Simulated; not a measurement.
## InAgTe2: valence-band photoemission

Aim: the valence spectrum of InAgTe2 from He I to hard X-rays, and which orbitals make each feature.

Calculated with an electronic-structure code; DFT, PBEsol, plane-wave PAW, default files, scalar-relativistic, in the first sound run; inputs show where later runs differ.

### 1. Starting point

It takes space group I-42d (No. 122, tetragonal). Conventional cell: a = 6.467 Å, b = 6.467 Å, c = 12.633 Å, α = 90.00°, β = 90.00°, γ = 90.00°. Nearest to Te lie 2 In at 2.74 Å and 2 Ag at 2.82 Å. In has 4 Te at 2.74 Å nearest. Nearest to Ag lie 4 Te at 2.82 Å. Farther neighbours and most contacts between anions are not listed.

As a file:

```cif
data_structure
_symmetry_space_group_name_H-M 'I-42d'
_symmetry_Int_Tables_number 122
_cell_length_a 6.4672
_cell_length_b 6.4672
_cell_length_c 12.6331
_cell_angle_alpha 90.000
_cell_angle_beta 90.000
_cell_angle_gamma 90.000
_cell_volume 528.38
loop_
_atom_site_label
_atom_site_type_symbol
_atom_site_symmetry_multiplicity
_atom_site_Wyckoff_symbol
_atom_site_fract_x
_atom_site_fract_y
_atom_site_fract_z
_atom_site_occupancy
Te1 Te 8 d 0.25000 0.76180 0.37500 1
In1 In 4 b 0.50000 0.00000 0.25000 1
Ag1 Ag 4 a 0.00000 0.50000 0.25000 1
```

### 2. Self-consistent run, DOS and bands

The base run gives the projected DOS, from which the spectra are built. The DOS is taken on a denser mesh than the density.

The input, input.yaml:

```yaml
crystal:
  lattice:
    - [-3.2336, 3.2336, 6.31655]
    - [3.2336, -3.2336, 6.31655]
    - [3.2336, 3.2336, -6.31655]
  atoms:
    - { symbol: Te, position: [0.1368, 0.625, 0.0118] }
    - { symbol: Te, position: [0.875, 0.8632, 0.4882] }
    - { symbol: Te, position: [0.6132, 0.125, 0.9882] }
    - { symbol: Te, position: [0.375, 0.3868, 0.5118] }
    - { symbol: In, position: [0.25, 0.75, 0.5] }
    - { symbol: In, position: [0.5, 0.5, 0.0] }
    - { symbol: Ag, position: [0.75, 0.25, 0.5] }
    - { symbol: Ag, position: [0.0, 0.0, 0.0] }
kpoints:
  mp_grid: { grid: [6, 6, 6] }
  band_path:
    path:
      - [[0.0, 0.0, 0.0], [0.0, 0.0, 0.5], [0.25, 0.25, 0.25], [0.0, 0.5, 0.0], [0.0, 0.0, 0.0], [0.5, 0.5, -0.5], [0.315517, 0.684483, -0.315517]]
      - [[-0.315517, 0.315517, 0.315517], [0.0, 0.0, 0.0]]
      - [[0.0, 0.0, 0.5], [-0.131034, 0.131034, 0.5]]
      - [[0.5, 0.5, -0.131034], [0.5, 0.5, -0.5]]
    npoints: 10
scf:
  occupations: { method: fermi_dirac, width: 0.02 }
  n_extra_bands: 20
hamiltonian:
  xc: pbesol
  pseudopotentials: { kind: paw }
output:
  forces: true
  stress: true
  dos:
    projected: true
    de: 0.05
    e_range: [-30, 12]
    nscf_kmesh: { grid: [10, 10, 10] }
  fatbands: true
```

On the command line:

```console
> dft run input.yaml --threads 4 --pin off --max-ram 8192MiB --backend cpu --events-out ev --progress --plain --runs-dir out
```

Numbers of over 12 decimals in the logs are rounded to 6 here.

Output:

```text
scf.n_extra_bands = 20 over 64 filled bands (N_el = 128.0): the run solves 84 bands
Engine: dft, aarch64-unknown-linux-gnu
Pseudopotentials: kind: paw
Pseudopotential: Te, paw, valence charge 16, recommended cutoff 420 eV (normal), Te.paw
Pseudopotential: In, paw, valence charge 13, recommended cutoff 420 eV (normal), In.paw
Pseudopotential: Ag, paw, valence charge 19, recommended cutoff 420 eV (normal), Ag.paw
Functional definition: PBEsol
  exchange = pbesol_x
  correlation = pbesol_c
Crystal: 8 atoms, lattice volume = 264.188 Å³
Basis set: ecut = 420 eV, 5149 PW (Γ), exchange–correlation on 108×108×108 points (8 copies of the dense FFT grid, shifted against one another)
Bands: 84, of which v1, the nominal top of the filled ones, is band 64 counted from 1 (63 counted from 0)
Symmetry: 8 space group operations
Space group: I-42d (ITA 122), of the structure as read, at distance tolerance 6.4e-5 Å
k-points: 30 of 216 (time reversal used)
Non-local potential: Te, projectors of the file, l = 0: 2, l = 1: 2, l = 2: 2, l = 3: 2
Non-local potential: In, projectors of the file, l = 0: 2, l = 1: 2, l = 2: 2, l = 3: 2
Non-local potential: Ag, projectors of the file, l = 0: 3, l = 1: 2, l = 2: 2, l = 3: 1
PAW form: soft (Blöchl's): semilocal exchange-correlation on the pseudo side does not see the compensation charge
PAW frozen core: Te, regenerated for the run's functional, and the local potential with it (the file was generated under x = pbe(κ = 0.804, μ = 0.219515), c = pbe(β = 0.066725))
PAW frozen core: In, regenerated for the run's functional, and the local potential with it (the file was generated under x = pbe(κ = 0.804, μ = 0.219515), c = pbe(β = 0.066725))
PAW frozen core: Ag, regenerated for the run's functional, and the local potential with it (the file was generated under x = pbe(κ = 0.804, μ = 0.219515), c = pbe(β = 0.066725))
PAW one-centre angular grid: Te, 590 points (default); XC on 64 Gauss nodes
PAW one-centre angular grid: In, 590 points (default); XC on 64 Gauss nodes
PAW one-centre angular grid: Ag, 590 points (default); XC on 64 Gauss nodes
Initial density: superposition of atomic densities (neutral atoms: chi_scale 0, normalization atom), corrected by the library's trained network
Initial wavefunctions: pseudopotential atomic-orbital guess
Functional: x = pbesol(κ = 0.804, μ = 0.123457), c = pbesol(β = 0.046)
SCF iter   1: F=—  HF=-53702.900880 eV  |F-HF|=—  |Δ(HF+E_count)|=         —  Δρ=4.13e-3  dr2=4.74e-2  ethr=1.77e-3  ⟨swp⟩=6.2  Hψ=10010  notcnv=0  defer=257
preconditioner: auto → Resta (q_TF=auto, 2.418 Å⁻¹)  ε∞=3.4  [insulator: Δε(μ)=0.293 eV  Ē_g=12.473 eV  σ=0.020 eV  W_gap=1.00  n_scr=68 (ndim 8)  ℏωp=19.4 eV  f_vac=0.148  D(μ)=0.00/eV (n_scr^D=0)  ε∞_Penn≈3.4]
SCF iter   2: F=—  HF=-53702.887551 eV  |F-HF|=—  |Δ(HF+E_count)|=   1.33e-2  Δρ=1.40e-3  dr2=5.93e-3  ethr=3.70e-5  ⟨swp⟩=2.7  Hψ=4230  notcnv=0  defer=430
SCF iter   3: F=—  HF=-53702.887056 eV  |F-HF|=—  |Δ(HF+E_count)|=   4.95e-4  Δρ=5.84e-4  dr2=1.24e-3  ethr=4.63e-6  ⟨swp⟩=2.2  Hψ=3193  notcnv=0  defer=430
SCF iter   4: F=—  HF=-53702.887279 eV  |F-HF|=—  |Δ(HF+E_count)|=   2.23e-4  Δρ=1.90e-4  dr2=1.51e-4  ethr=9.69e-7  ⟨swp⟩=2.0  Hψ=2790  notcnv=0  defer=430
SCF iter   5: F=—  HF=-53702.887417 eV  |F-HF|=—  |Δ(HF+E_count)|=   1.38e-4  Δρ=4.95e-5  dr2=1.08e-5  ethr=1.18e-7  ⟨swp⟩=2.0  Hψ=2871  notcnv=0  defer=430
SCF iter   6: F=—  HF=-53702.887363 eV  |F-HF|=—  |Δ(HF+E_count)|=   5.38e-5  Δρ=1.32e-5  dr2=5.20e-7  ethr=8.45e-9  ⟨swp⟩=2.0  Hψ=2871  notcnv=0  defer=430
SCF iter   7: F=-53702.887364 eV  HF=-53702.887364 eV  |F-HF|=3.76e-8  |Δ(HF+E_count)|=   8.32e-7  Δρ=4.10e-6  dr2=4.06e-8  ethr=7.81e-11  ⟨swp⟩=14.0  Hψ=14894  notcnv=0
SCF 1 converged in 7 iterations: F = -53702.887364 eV  dr2 = 4.06e-8
  greatest PAW one-centre occupation: 1.001 electrons in one spin orbital (limit 2), on the Ag atom at site 7 (counted from 0), in its partial waves of l = 0
NSCF: frozen V_eff on 94 k-points
NSCF: frozen V_eff on 102 k-points
SCF converged after 7 iterations
Free energy (F): -53702.887364 eV
Harris-Foulkes:  -53702.887364 eV  (|F-HF|=3.76e-8)
Internal energy: -53702.887363 eV  (E = F + TS)
E sigma→0 (E₀):  -53702.887364 eV
Entropy (-TS):   -0.000001 eV (-0.000 meV/atom)
Fermi energy:    7.673414 eV
--- Per-component energies (eV) ---
  E_band       = -2032.042555
  E_kinetic    = 2267.143995
  E_local      = -15405.725298  (includes V_loc(G=0)·N_el)
  E_nonlocal   = -324.609650
  E_hartree    = 7735.975933
  E_xc         = -1285.436099
  E_vxc        = -1082.164617  (∫ρ·V_xc dr)
  E_paw        = -34182.186795  (= ΣΔE_a)
  E_vpaw       = -2958.642664  (= ΣTr[D̂ρ^β])
  E_aug_tail   = -0.000134  (compensation charges beyond the density's cutoff)
  E_ewald      = -12510.665858
  E_core_change = 2.616544  (= ΣΔE_core)
  E_smearing   = -0.000001  (= −TS)
  E_closure    = 0.000000  (closes the sum)
  Σ components = -53702.887364   (vs F -53702.887364, Δ=0.00e0)
--- Forces (eV/Å), atoms counted from 1 ---
  atom   1  Te    -0.00000000    -0.92035630    -0.00000000
  atom   2  Te     0.92035630    -0.00000000     0.00000000
  atom   3  Te    -0.00000000     0.92035630     0.00000000
  atom   4  Te    -0.92035630     0.00000000    -0.00000000
  atom   5  In     0.00000000     0.00000000     0.00000000
  atom   6  In     0.00000000     0.00000000    -0.00000000
  atom   7  Ag     0.00000000    -0.00000000    -0.00000000
  atom   8  Ag     0.00000000     0.00000000     0.00000000
  max |Σ_I F_I| component: 1.07e-16 eV/Å
--- Stress (GPa, compression-positive) ---
        0.707545      -0.000000       0.000000
        0.000000       0.707545       0.000000
        0.000000       0.000000       0.685285
  P = ⅓ Tr σ = 0.7001 GPa (7.001 kbar)
--- Band table (eV; the first three rows and the last of 30) ---
  k-point 0: bands = [... 60 lower, 5.6868, 7.4123, 7.4123, 7.5125, 7.8337, 9.5934, 9.7611, 11.0761, ... 16 higher]
  k-point 1: bands = [... 60 lower, 5.9417, 6.2136, 7.1249, 7.3371, 8.8133, 9.7454, 10.4726, 10.7693, ... 16 higher]
  k-point 2: bands = [... 60 lower, 6.1924, 6.2678, 6.7419, 7.1395, 9.1705, 9.4475, 10.3520, 10.4855, ... 16 higher]
  k-point 29: bands = [... 60 lower, 6.2103, 6.2103, 6.5786, 6.5786, 9.3936, 9.3936, 9.6451, 9.6451, ... 16 higher]
```

It took 2.3 min on 4 threads of Arm Neoverse V2, shared host; peak memory 1.6 GiB.

The column dr2 measures how far the density is from self-consistency, as an energy; F and HF (Harris–Foulkes) agree once it is small.

This step gave:

```yaml
free_energy: -53702.8874 eV
fermi_energy: 7.673 eV
symmetry_operations: 8
pressure: 0.7001 GPa
gap_on_the_k_mesh: 0.3211 eV
zero_of_energy: valence-band maximum
share_of_occupied_states_in_no_projected_shell: 0.0058 of the occupied states in the window
gap_on_the_path: 0.3211 eV
least_direct_gap_on_the_path: 0.3211 eV
valence_top_on_path: 0 eV
```

Electronic bands along the path, in eV, zero at the valence-band maximum; v1 is the highest filled band, c1 the lowest empty one:

```csv
point,v4,v3,v2,v1,c1,c2,c3,c4
Γ,-1.83,-0.10,-0.10,0.00,0.32,2.08,2.25,3.56
halfway,-1.44,-1.28,-0.72,-0.27,1.60,2.22,2.91,3.14
X,-0.86,-0.86,-0.52,-0.52,1.21,1.21,2.89,2.89
halfway,-0.86,-0.86,-0.64,-0.64,1.41,1.41,2.76,2.76
P,-0.86,-0.86,-0.73,-0.73,1.63,1.63,2.58,2.58
halfway,-1.27,-1.09,-0.85,-0.73,1.65,2.09,2.80,3.31
N,-1.70,-1.27,-1.11,-0.58,1.98,2.41,3.03,3.63
halfway,-1.63,-1.30,-0.58,-0.24,1.51,2.47,2.80,3.06
Γ,-1.83,-0.10,-0.10,0.00,0.32,2.08,2.25,3.56
halfway,-1.59,-1.14,-0.50,-0.50,1.59,2.12,2.45,2.81
M,-1.30,-1.30,-0.93,-0.93,1.88,1.88,2.13,2.13
halfway,-1.51,-1.16,-1.03,-0.78,1.85,2.07,2.27,2.50
S,-1.64,-1.45,-0.77,-0.54,1.88,2.25,2.47,3.13
jump to S0,-1.64,-1.45,-0.77,-0.54,1.88,2.25,2.47,3.13
halfway,-1.61,-1.24,-0.72,-0.43,1.75,2.65,2.82,3.16
Γ,-1.83,-0.10,-0.10,0.00,0.32,2.08,2.25,3.56
jump to X,-0.86,-0.86,-0.52,-0.52,1.21,1.21,2.89,2.89
halfway,-0.87,-0.87,-0.59,-0.59,1.28,1.28,3.02,3.02
R,-0.91,-0.91,-0.73,-0.73,1.46,1.46,3.27,3.27
jump to G,-0.91,-0.91,-0.73,-0.73,1.46,1.46,3.27,3.27
halfway,-1.15,-1.15,-0.95,-0.95,1.95,1.95,2.60,2.60
M,-1.30,-1.30,-0.93,-0.93,1.88,1.88,2.13,2.13
```

Of the projections kept (Te s, Te p, In s, In p, Ag s, Ag d, not projected), the largest for each band there; the rest of the weight can lie on other orbitals:

```
point         v4         v3         v2         v1         c1         c2         c3         c4
    Γ  Te p 0.76  Te p 0.82  Te p 0.82  Te p 0.82  Ag s 0.32  In p 0.58  Te p 0.40  In p 0.62
    X  Te p 0.77  Te p 0.77  Te p 0.79  Te p 0.79  In s 0.30  In s 0.30  In p 0.31  In p 0.31
    P  Te p 0.79  Te p 0.79  Te p 0.75  Te p 0.75  Te p 0.43  Te p 0.43  Ag s 0.39  Ag s 0.39
    N  Te p 0.67  Te p 0.75  Te p 0.75  Te p 0.75  Te p 0.47  Te p 0.39  In p 0.63  Ag s 0.38
    Γ  Te p 0.76  Te p 0.82  Te p 0.82  Te p 0.82  Ag s 0.32  In p 0.58  Te p 0.40  In p 0.62
    M  Te p 0.69  Te p 0.69  Te p 0.80  Te p 0.80  Te p 0.48  Te p 0.48  In p 0.62  In p 0.62
```

The DOS has structure finer than the step of the table below, so its rows give means over 1 eV, whole bins alone (the curve runs from -16.3 to 7.74 eV). Peaks (eV: height): total -14.8: 73.7, -14.6: 75.0, -10.7: 23.3, -4.0: 27.0; Ag 4d -4.0: 20.1, -3.6: 21.5; Te 5p -4.2: 6.57, -1.6: 5.70, -1.2: 5.71, -0.6: 6.56; Te 5s -11.1: 5.27, -10.7: 18.3; In 5p -10.7: 3.32, 2.9: 3.40, 4.2: 2.41, 4.6: 2.37.

* holds the states left over by the projection beside any projected weight of its own. The DOS by E, zero at the valence-band maximum; means over each step; 7 of 10 lines; values in states/eV/cell:

| E (eV) | total | Ag 4d | Te 5p | Te 5s | In 5p | In 5s | Ag 5s |
| --- | --- | --- | --- | --- | --- | --- | --- |
| -15 | 18.6 | 0.00112 | 0.0873 | 0.205 | 0.0203 | 0.00280 | 0.00378 |
| -14 | 1.44 | 0 | 0.00267 | 5.4e-5 | 4.7e-5 | 5.5e-6 | 5.9e-6 |
| -13 | 0 | 0 | 0 | 0 | 0 | 0 | 0 |
| -12 | 0.872 | 0.00520 | 0.0149 | 0.604 | 0.0344 | 0.146 | 0.0572 |
| -11 | 7.12 | 0.104 | 0.0515 | 5.36 | 0.875 | 0.317 | 0.178 |
| -10 | 0.00994 | 2.2e-4 | 7.3e-6 | 0.00793 | 0.00139 | 4.0e-6 | 1.4e-5 |
| -9 | 0 | 0 | 0 | 0 | 0 | 0 | 0 |
| -8 | 0 | 0 | 0 | 0 | 0 | 0 | 0 |
| -7 | 0.0101 | 1.7e-4 | 0.00457 | 6.8e-5 | 2.6e-5 | 0.00520 | 0 |
| -6 | 2.71 | 0.129 | 1.21 | 0.142 | 0.0685 | 1.12 | 0.0149 |
| -5 | 1.28 | 0.151 | 0.556 | 0.0884 | 0.0351 | 0.397 | 0.0459 |
| -4 | 17.5 | 12.3 | 3.94 | 0.0440 | 0.673 | 0.0720 | 0.434 |
| -3 | 8.93 | 4.61 | 2.81 | 0.0891 | 0.847 | 0.0935 | 0.414 |
| -2 | 6.25 | 1.32 | 3.71 | 0.181 | 0.720 | 0.0686 | 0.128 |
| -1 | 6.11 | 1.01 | 4.42 | 0.113 | 0.275 | 0.0480 | 0.0604 |
| 0 | 1.20 | 0.186 | 0.936 | 0.00699 | 0.0247 | 0.00426 | 0.00294 |
| 1 | 0.586 | 0.00936 | 0.214 | 0.0604 | 0.0526 | 0.173 | 0.0537 |
| 2 | 3.68 | 0.0547 | 1.37 | 0.235 | 0.623 | 1.01 | 0.0973 |
| 3 | 4.79 | 0.0252 | 0.773 | 0.431 | 1.81 | 0.137 | 0.803 |
| 4 | 5.69 | 0.0229 | 1.16 | 0.151 | 1.87 | 0.117 | 0.727 |
| 5 | 6.51 | 0.0223 | 1.03 | 0.0667 | 1.49 | 0.0788 | 0.416 |
| 6 | 5.45 | 0.0118 | 0.459 | 0.0591 | 0.721 | 0.0466 | 0.150 |
| 7 | 5.38 | 0.00897 | 0.318 | 0.0369 | 0.494 | 0.0473 | 0.120 |

Simulated valence spectra by photon energy, shown to 13 eV, since a deeper line would dwarf them at some energies; the 100 % can be that line's tail at the edge; this run's widths, added to any smearing of the DOS itself: Gaussian 0.35 eV, Lorentzian 0.2 eV. Intensity against binding energy, zero at the valence-band maximum; values in % of the maximum within 13 eV:

```csv
binding energy (eV),21.2 eV,40.8 eV,1486.7 eV,5414.7 eV
-1,1.12,0.342,0.508,0.849
0,9.20,1.69,3.03,6.07
1,51.3,9.04,16.7,34.6
2,46.5,11.8,18.7,34.8
3,45.8,25.9,30.3,39.1
4,97.7,87.5,90.0,88.5
5,8.54,3.86,5.46,9.75
6,16.9,2.51,7.84,23.7
7,1.16,0.503,0.838,1.61
8,0.493,0.313,0.542,0.963
9,0.331,0.264,0.607,1.32
10,0.449,0.398,1.74,5.61
11,3.47,2.52,18.6,71.6
12,-,0.605,2.90,9.05
```

Maxima picked by a test of local sharpness, so broad peaks and shoulders can be missing; peaks within 0.45 eV of a curve's cut are left out. Valence peaks, by row:

```csv
photon energy (eV),binding energy (eV),height (% of the maximum within 13 eV),main shell,its share (%)
21.2,10.74,5.172,In 5p,64.03
21.2,5.937,17.23,Te 5p,92.69
21.2,5.487,17.94,Te 5p,87.39
21.2,3.937,100,Te 5p,49.01
21.2,2.587,52.97,Te 5p,78.88
21.2,1.237,54.23,Te 5p,89.99
40.8,14.69,120.7,In 4d,99.85
40.8,5.387,4.515,Ag 4d,81.23
40.8,3.687,100,Ag 4d,98.17
1487,14.69,288.7,In 4d,99.47
1487,10.74,26.13,Te 5s,79.21
1487,5.437,9.294,Ag 4d,35.8
1487,3.737,100,Ag 4d,90.06
1487,1.737,19.82,Ag 4d,45.77
5415,14.69,224.9,In 4d,97.34
5415,10.74,100,Te 5s,92.05
5415,5.987,24.13,In 5s,45.59
5415,5.487,23.59,Te 5p,38.37
5415,3.837,92.75,Ag 4d,65.68
5415,2.637,39.76,Te 5p,59.96
5415,1.637,38.76,Te 5p,70.08
```

Shapes are the site's partial DOS without matrix elements, which overweights lines from ligand s bands. Table of intensity, Ag L-beta2 by emission energy less the core level's binding energy, zero at the valence-band maximum; read off at these points:

| emission energy less the core level's binding energy (eV) | intensity, Ag L-beta2 (% of the unpolarised maximum) |
| --- | --- |
| -16.00 | 1.16 |
| -15.50 | 1.27 |
| -15.00 | 1.39 |
| -14.50 | 1.52 |
| -14.00 | 1.69 |
| -13.50 | 1.88 |
| -13.00 | 2.12 |
| -12.50 | 2.42 |
| -12.00 | 2.80 |
| -11.50 | 3.26 |
| -11.00 | 3.74 |
| -10.50 | 4.16 |
| -10.00 | 4.59 |
| -9.50 | 5.16 |
| -9.00 | 5.98 |
| -8.50 | 7.13 |
| -8.00 | 8.72 |
| -7.50 | 11.0 |
| -7.00 | 14.2 |
| -6.50 | 18.9 |
| -6.00 | 26.1 |
| -5.50 | 37.1 |
| -5.00 | 53.9 |
| -4.50 | 76.3 |
| -4.00 | 95.7 |
| -3.66 | 99.9 |
| -3.50 | 98.5 |
| -3.00 | 84.1 |
| -2.50 | 65.2 |
| -2.00 | 49.9 |
| -1.50 | 38.8 |
| -1.00 | 30.3 |
| -0.50 | 23.4 |
| 0.00 | 17.6 |
| 0.50 | 13.2 |
| 1.00 | 10.1 |

Window up to 7.7 eV. Shell moments, by row:

| element | shell | occupied states an atom | centre of occupied part (eV) | rms width of occupied part (eV) | centre up to the window's top (eV) | rms width up to the window's top (eV) |
| --- | --- | --- | --- | --- | --- | --- |
| Te | 5s | 1.71 | -10.33 | 2.475 | -8.524 | 5.182 |
| Te | 5p | 4.434 | -2.705 | 1.869 | -1.187 | 3.297 |
| In | 5s | 1.137 | -6.535 | 2.708 | -2.762 | 5.013 |
| In | 5p | 1.788 | -4.946 | 3.702 | 1.155 | 4.948 |
| In | 4d | 9.986 | -14.58 | 0.8844 | -14.57 | 1.063 |
| Ag | 5s | 0.6698 | -4.71 | 3.136 | 0.8787 | 4.696 |
| Ag | 5p* | 0.2207 | -2.457 | 2.373 | 5.568 | 1.933 |
| Ag | 4d | 9.902 | -3.472 | 1.042 | -3.417 | 1.216 |

Broadened DOS, unweighted empty DOS against E, zero at the valence-band maximum; read off at these points:

```csv
E (eV),"broadened DOS, unweighted empty DOS (states/eV/cell)"
-0.96,0
-0.66,0
-0.36,0
-0.16,2.5e-5
0.04,3.4e-4
0.14,9.8e-4
0.44,0.0118
0.74,0.0677
1.04,0.392
1.24,1.16
1.54,2.99
1.84,3.82
2.14,3.67
2.44,3.39
2.64,4.02
2.94,5.49
3.24,4.89
3.54,4.60
3.74,5.02
4.04,6.03
4.34,6.52
4.64,6.85
4.74,6.92
4.94,6.68
5.14,6.20
5.44,6.19
5.74,6.01
6.04,5.33
6.34,4.86
6.54,5.15
6.84,5.86
7.14,5.30
```

The spectra weight each projected shell by its atomic cross section (Dirac–Hartree–Slater) and angular factor, for linear light with the analyser at 0° from the polarisation. Broadening, on top of any smearing of the DOS itself: a Gaussian of 0.35 eV and a Lorentzian of 0.2 eV plus 0 times the binding energy (full widths), Fermi edge at 77 K. Curves are cut 10 eV under the photon energy, above any shell that the free atom's threshold puts out of reach, or at the lower edge of the window: 11.2 eV at 21.2 eV, 16.3 eV at 40.8 eV, 16.3 eV at 1486.7 eV and 16.3 eV at 5414.7 eV. A star in tables and legends marks shells that hold the states left over by the projection (0.6 % of the filled ones), a stand-in for orbitals that the files don't project on. Dipole terms alone, which is rough above 3 keV; no background, satellites or final-state effects.

How the area divides among the shells (%):

```
shell  21.2 eV  40.8 eV  1486.7 eV  5414.7 eV
Te 5s      0.3      0.6        5.9       21.0
Te 5p     70.2      3.6       10.3       24.1
In 5s      0.0      0.2        1.2        4.0
In 5p      3.6      0.2        0.8        1.7
In 4d      0.0     35.1       48.9       29.8
Ag 4d     25.7     60.3       32.5       18.0
```

At this level the gap is 0.32 eV on the path.

(Continued in part 2 of 4.)

[Logs are printed without paths, hosts, clocks, repeated set-up lines and the standing remarks that a program may print on its own settings, such as how far it seeks lower states.]

[Hosts, paths, dates, database ids (printed as entryN), source tags and the programs' standing remarks are cut or masked in the printed files.]

[Maps of the electrostatic potential energy from the program leave out the sawtooth potential of an applied field or a dipole correction, so their vacuum need not be flat; work functions include it.]

[Peak lists hold at most the 14 tallest peaks of each spectrum; further lines can be left out.]
